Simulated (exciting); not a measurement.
## Cl K-edge absorption of RbCl, all-electron BSE

Aim: the Cl K absorption edge of RbCl with the electron–hole interaction treated explicitly, and what each term of the kernel does.

Calculated with exciting sodium; X-ray absorption, core-level Bethe-Salpeter equation, exchange and statically screened direct term, Tamm-Dancoff, all-electron LAPW+lo LDA.

This is a report of a sequence of runs, with most program output left out.

## Step 1: Set-up

It takes space group Pm-3m (No. 221, cubic). The conventional cell has a = 3.740 Å, b = 3.740 Å, c = 3.740 Å, α = 90.00°, β = 90.00°, γ = 90.00°. Nearest to Rb lie 8 Cl at 3.24 Å. Nearest to Cl lie 8 Rb at 3.24 Å. Farther neighbours and most contacts between anions are not listed.

As a file:

```cif
data_structure
_symmetry_space_group_name_H-M 'Pm-3m'
_symmetry_Int_Tables_number 221
_cell_length_a 3.7400
_cell_length_b 3.7400
_cell_length_c 3.7400
_cell_angle_alpha 90.000
_cell_angle_beta 90.000
_cell_angle_gamma 90.000
_cell_volume 52.31
loop_
_atom_site_label
_atom_site_type_symbol
_atom_site_symmetry_multiplicity
_atom_site_Wyckoff_symbol
_atom_site_fract_x
_atom_site_fract_y
_atom_site_fract_z
_atom_site_occupancy
Rb1 Rb 1 a 0.00000 0.00000 0.00000 1
Cl1 Cl 1 b 0.50000 0.50000 0.50000 1
```

Differences between curves are given as r.m.s. difference over r.m.s. height.

## Step 2: The self-consistent potential

The species files are the program's own, with muffin-tin radii set in the input.

The input, input.xml:

```
<input>
  <title>RbCl</title>
  <structure speciespath="." autormt="false" epslat="1.0e-5">
    <crystal>
      <basevect>7.0675757048 0.0000000000 0.0000000000</basevect>
      <basevect>0.0000000000 7.0675757048 0.0000000000</basevect>
      <basevect>0.0000000000 0.0000000000 7.0675757048</basevect>
    </crystal>
    <species speciesfile="Rb.xml" rmt="2.464">
      <atom coord="0.0000000000 0.0000000000 0.0000000000"/>
    </species>
    <species speciesfile="Cl.xml" rmt="2.300">
      <atom coord="0.5000000000 0.5000000000 0.5000000000"/>
    </species>
  </structure>
  <groundstate do="fromscratch" xctype="LDA_PW" ngridk="4 4 4" rgkmax="7" gmaxvr="14" nempty="8" swidth="0.001" maxscl="100" epsengy="1e-5"/>
</input>
```

Run with:

```bash
$ OMP_NUM_THREADS=1 mpirun -n 2 exciting
```

Run time: 10 s. Hardware: 2 MPI ranks of Arm Neoverse V2, shared host.

The warnings file holds hints only, no warning.

The mesh shows a gap of 5.34 eV. Core levels (Dirac, from the valence top):

```
atom  level  energy (eV)
  Cl  1s1/2      -2732.3
  Cl  2s1/2       -242.5
  Cl  2p1/2       -183.5
  Cl  2p3/2       -181.8
```

## Step 3: A richer basis for the empty states

Each species file gets more local orbitals, built from u and its energy derivative at 0.15 Ha and u at 0.9 Ha.

input.xml is that of step 2.

The input, SPECIES.xml, added lines:

```
<lo l="L">  <!-- L = 0, 1, 2 -->
  <wf matchingOrder="0" trialEnergy="0.1500" searchE="false"/>
  <wf matchingOrder="1" trialEnergy="0.1500" searchE="false"/>
  <wf matchingOrder="0" trialEnergy="0.9000" searchE="false"/>
</lo>
```

Run with:

```bash
$ OMP_NUM_THREADS=1 mpirun -n 2 exciting
```

Run time: 12 s. Hardware: 2 MPI ranks.

Against the first ground state the total energy moves by -3 meV an atom and the gap by -0.04 eV.

## Step 4: Screening, kernels and BSE for Cl atom 2

The absorber has 8 Rb at 3.24 Å (cubic, site symmetry m-3m).

Changes to input.xml since step 3:

```diff
@@ -15,3 +15,20 @@
   </structure>
-  <groundstate do="fromscratch" xctype="LDA_PW" ngridk="4 4 4" rgkmax="7" gmaxvr="14" nempty="8" swidth="0.001" maxscl="100" epsengy="1e-5"/>
+  <groundstate do="skip" xctype="LDA_PW" ngridk="4 4 4" rgkmax="7" gmaxvr="14" nempty="8" swidth="0.001" maxscl="100" epsengy="1e-5"/>
+  <xs xstype="BSE" ngridk="4 4 4" ngridq="4 4 4" vkloff="0.097 0.273 0.493" rgkmax="7" nempty="29" gqmax="3" lmaxapwwf="5" lmaxemat="2" broad="0.01654" tevout="true">
+    <energywindow intv="100.162 101.779" points="439"/>
+    <screening screentype="full" nempty="48"/>
+    <BSE xas="true" xasspecies="2" xasatom="1" xasedge="K" bsetype="singlet" nstlxas="1 25"/>
+    <qpointset>
+      <qpoint>0 0 0</qpoint>
+    </qpointset>
+    <plan>
+      <doonly task="xsgeneigvec"/>
+      <doonly task="writepmatxs"/>
+      <doonly task="scrgeneigvec"/>
+      <doonly task="scrwritepmat"/>
+      <doonly task="screen"/>
+      <doonly task="scrcoulint"/>
+      <doonly task="exccoulint"/>
+    </plan>
+  </xs>
 </input>
```

The input, input.xml for the last start (plan only):

```
  <plan>
    <doonly task="bse"/>
  </plan>
```

Run with:

```bash
$ OMP_NUM_THREADS=1 mpirun -n 2 exciting
$ OMP_NUM_THREADS=2 exciting
```

It took 14 min on 2 MPI ranks.

Wall time by task: xsgeneigvec 3.2 s, writepmatxs 6 s, scrgeneigvec 2.1 s, scrwritepmat 1.7 s, screen 50 s, scrcoulint 3.2 min, exccoulint 8.8 min, bse 31 s.

The Cl K spectrum of Cl atom 2 (energy from the Kohn–Sham onset, core level to the lowest empty state found on the meshes used, 2737.54 eV; the ground-state mesh sets it, and the shifted mesh has its lowest transition 0.58 eV above it; Im ε scaled to the maximum of the singlet run; cut below the end of the band set):

```
E (eV)  Im ε
  -4.0  0.02
  -3.5  0.03
  -3.0  0.03
  -2.5  0.05
  -2.0  0.06
  -1.5  0.10
  -1.0  0.18
  -0.5  0.40
   0.0  0.88
   0.5  0.91
   1.0  0.71
   1.5  0.65
   2.0  0.63
   2.5  0.61
   3.0  0.54
   3.5  0.40
   4.0  0.30
   4.5  0.22
   5.0  0.16
   5.5  0.14
   6.0  0.12
   6.5  0.10
   7.0  0.11
   7.5  0.15
   8.0  0.22
   8.5  0.21
   9.0  0.14
   9.5  0.13
  10.0  0.15
  10.5  0.16
  11.0  0.18
  11.5  0.19
  12.0  0.21
  12.5  0.20
  13.0  0.23
  13.5  0.23
  14.0  0.23
  14.5  0.19
  15.0  0.17
  15.5  0.19
  16.0  0.23
  16.5  0.25
  17.0  0.23
  17.5  0.20
  18.0  0.16
  18.5  0.15
  19.0  0.16
  19.5  0.13
  20.0  0.11
  20.5  0.10
```

Maxima (height): 0.2 eV (1.00), 8.2 eV (0.23), 13.3 eV (0.24) and 16.5 eV (0.25).

The Hamiltonian has 3200 rows. The lowest groups of eigenvalues and the brightest ones, on the scale above (the program counts from the shifted mesh's onset, 0.58 eV higher). Core spinors bring spin-forbidden partners, so dark means forbidden by spin or by symmetry, and the shifted mesh splits states that symmetry would keep together:

```
energy (eV)  states within 10 meV  relative strength
     -1.047                     2             0.0031
     -0.501                     2              0.015
     -0.355                     2              0.021
     -0.228                     2               0.45
     -0.209                     2              0.071
     -0.167                     2             0.0034
     -0.057                     4               0.54
      0.104                     2               0.64
      0.168                     2               1.00
      0.214                     2               0.38
      0.311                     4               0.70
      2.301                     4               0.32
```

## Step 5: Independent particles

Changes to input.xml since step 4:

```diff
@@ -19,3 +19,3 @@
     <screening screentype="full" nempty="48"/>
-    <BSE xas="true" xasspecies="2" xasatom="1" xasedge="K" bsetype="singlet" nstlxas="1 25"/>
+    <BSE xas="true" xasspecies="2" xasatom="1" xasedge="K" bsetype="IP" nstlxas="1 25"/>
     <qpointset>
@@ -24,9 +24,3 @@
     <plan>
-      <doonly task="xsgeneigvec"/>
-      <doonly task="writepmatxs"/>
-      <doonly task="scrgeneigvec"/>
-      <doonly task="scrwritepmat"/>
-      <doonly task="screen"/>
-      <doonly task="scrcoulint"/>
-      <doonly task="exccoulint"/>
+      <doonly task="bse"/>
     </plan>
```

Run with:

```bash
$ OMP_NUM_THREADS=2 exciting
```

It took 1.5 s on 2 threads.

Maxima (height): 5.1 eV (0.66), 9.7 eV (0.26), 15.1 eV (0.27), 18.3 eV (0.34) and 20.1 eV (0.31); 2 lower ones aren't listed. Against the singlet run the r.m.s. difference is 84 %. Moving the earlier curve by +3.9 eV leaves 43 %. The highest maximum lies at 5.1 eV (0.66), against 0.2 eV (1.00).

## Step 6: Exchange alone

Changes to input.xml since step 5:

```diff
@@ -19,3 +19,3 @@
     <screening screentype="full" nempty="48"/>
-    <BSE xas="true" xasspecies="2" xasatom="1" xasedge="K" bsetype="IP" nstlxas="1 25"/>
+    <BSE xas="true" xasspecies="2" xasatom="1" xasedge="K" bsetype="RPA" nstlxas="1 25"/>
     <qpointset>
```

Run with:

```bash
$ OMP_NUM_THREADS=2 exciting
```

Wall time 33 s (2 threads).

Maxima (height): 5.1 eV (0.66), 9.7 eV (0.26), 15.1 eV (0.27), 18.4 eV (0.34) and 20.1 eV (0.31); 2 lower ones aren't listed. The spectrum is that of the independent-particle run within 1 %.

## Step 7: The levels of theory side by side

```
  level  curve passes 0.15 (eV)  highest maximum (eV)  its height
     IP                     1.5                   5.1        0.66
    RPA                     1.5                   5.1        0.66
singlet                    -1.1                   0.2        1.00
```

```
E (eV)    IP   RPA  singlet
  -4.0  0.01  0.01     0.02
  -3.0  0.01  0.01     0.03
  -2.0  0.01  0.01     0.06
  -1.0  0.02  0.02     0.18
   0.0  0.03  0.03     0.88
   1.0  0.09  0.09     0.71
   2.0  0.23  0.23     0.63
   3.0  0.29  0.29     0.54
   4.0  0.38  0.38     0.30
   5.0  0.64  0.64     0.16
   6.0  0.49  0.49     0.12
   7.0  0.26  0.26     0.11
   8.0  0.14  0.14     0.22
   9.0  0.18  0.18     0.14
  10.0  0.23  0.23     0.15
  11.0  0.18  0.18     0.18
  12.0  0.18  0.18     0.21
  13.0  0.20  0.20     0.23
  14.0  0.21  0.21     0.23
  15.0  0.27  0.27     0.17
  16.0  0.21  0.21     0.23
  17.0  0.25  0.25     0.23
  18.0  0.33  0.33     0.16
  19.0  0.30  0.30     0.16
  20.0  0.31  0.31     0.11
```

## Step 8: Results

```
absorber and edge   : Cl K, atom 2
surroundings        : 8 Rb at 3.24 Å (cubic, site symmetry m-3m)
first bright state  : -0.23 eV from the Kohn–Sham onset, on this mesh
highest maximum     : 0.2 eV
cost of the BSE run : 14 min on 2 MPI ranks of Arm Neoverse V2, shared host; the last task ran on as many threads
```

**Reading.** Is a core exciton bound? Undecided on this mesh: the first bright state (over 5 % of the brightest) lies at -0.23 eV from the Kohn–Sham onset and at -0.81 eV from the lowest bare transition of its own mesh; weaker or dark states reach down to -1.05 eV. Exchange alone changes the independent-particle spectrum by 0.1 % r.m.s. A mesh of 64 points doesn't converge binding energies, and fine structure above the first lines is partly noise of the mesh. The kernel cutoff is low for a compact core orbital, so the effect of exchange is a lower bound. The zero comes from the unshifted 4×4×4 ground-state mesh; it is exact only where the band minimum lies on that mesh. The Kohn–Sham onset, 2738 eV, is no photon energy: the scale needs a rigid shift. Bands and screening come from semilocal DFT, whose small gap overscreens. Vibrations and energy-dependent lifetimes are left out. The structure is a published determination, not relaxed.

[Logs are printed without paths, hosts, clocks, repeated set-up lines and the standing remarks that a program may print on its own settings, such as how far it seeks lower states.]

[Hosts, paths, dates, database ids (printed as entryN), source tags and the programs' standing remarks are cut or masked in the printed files.]
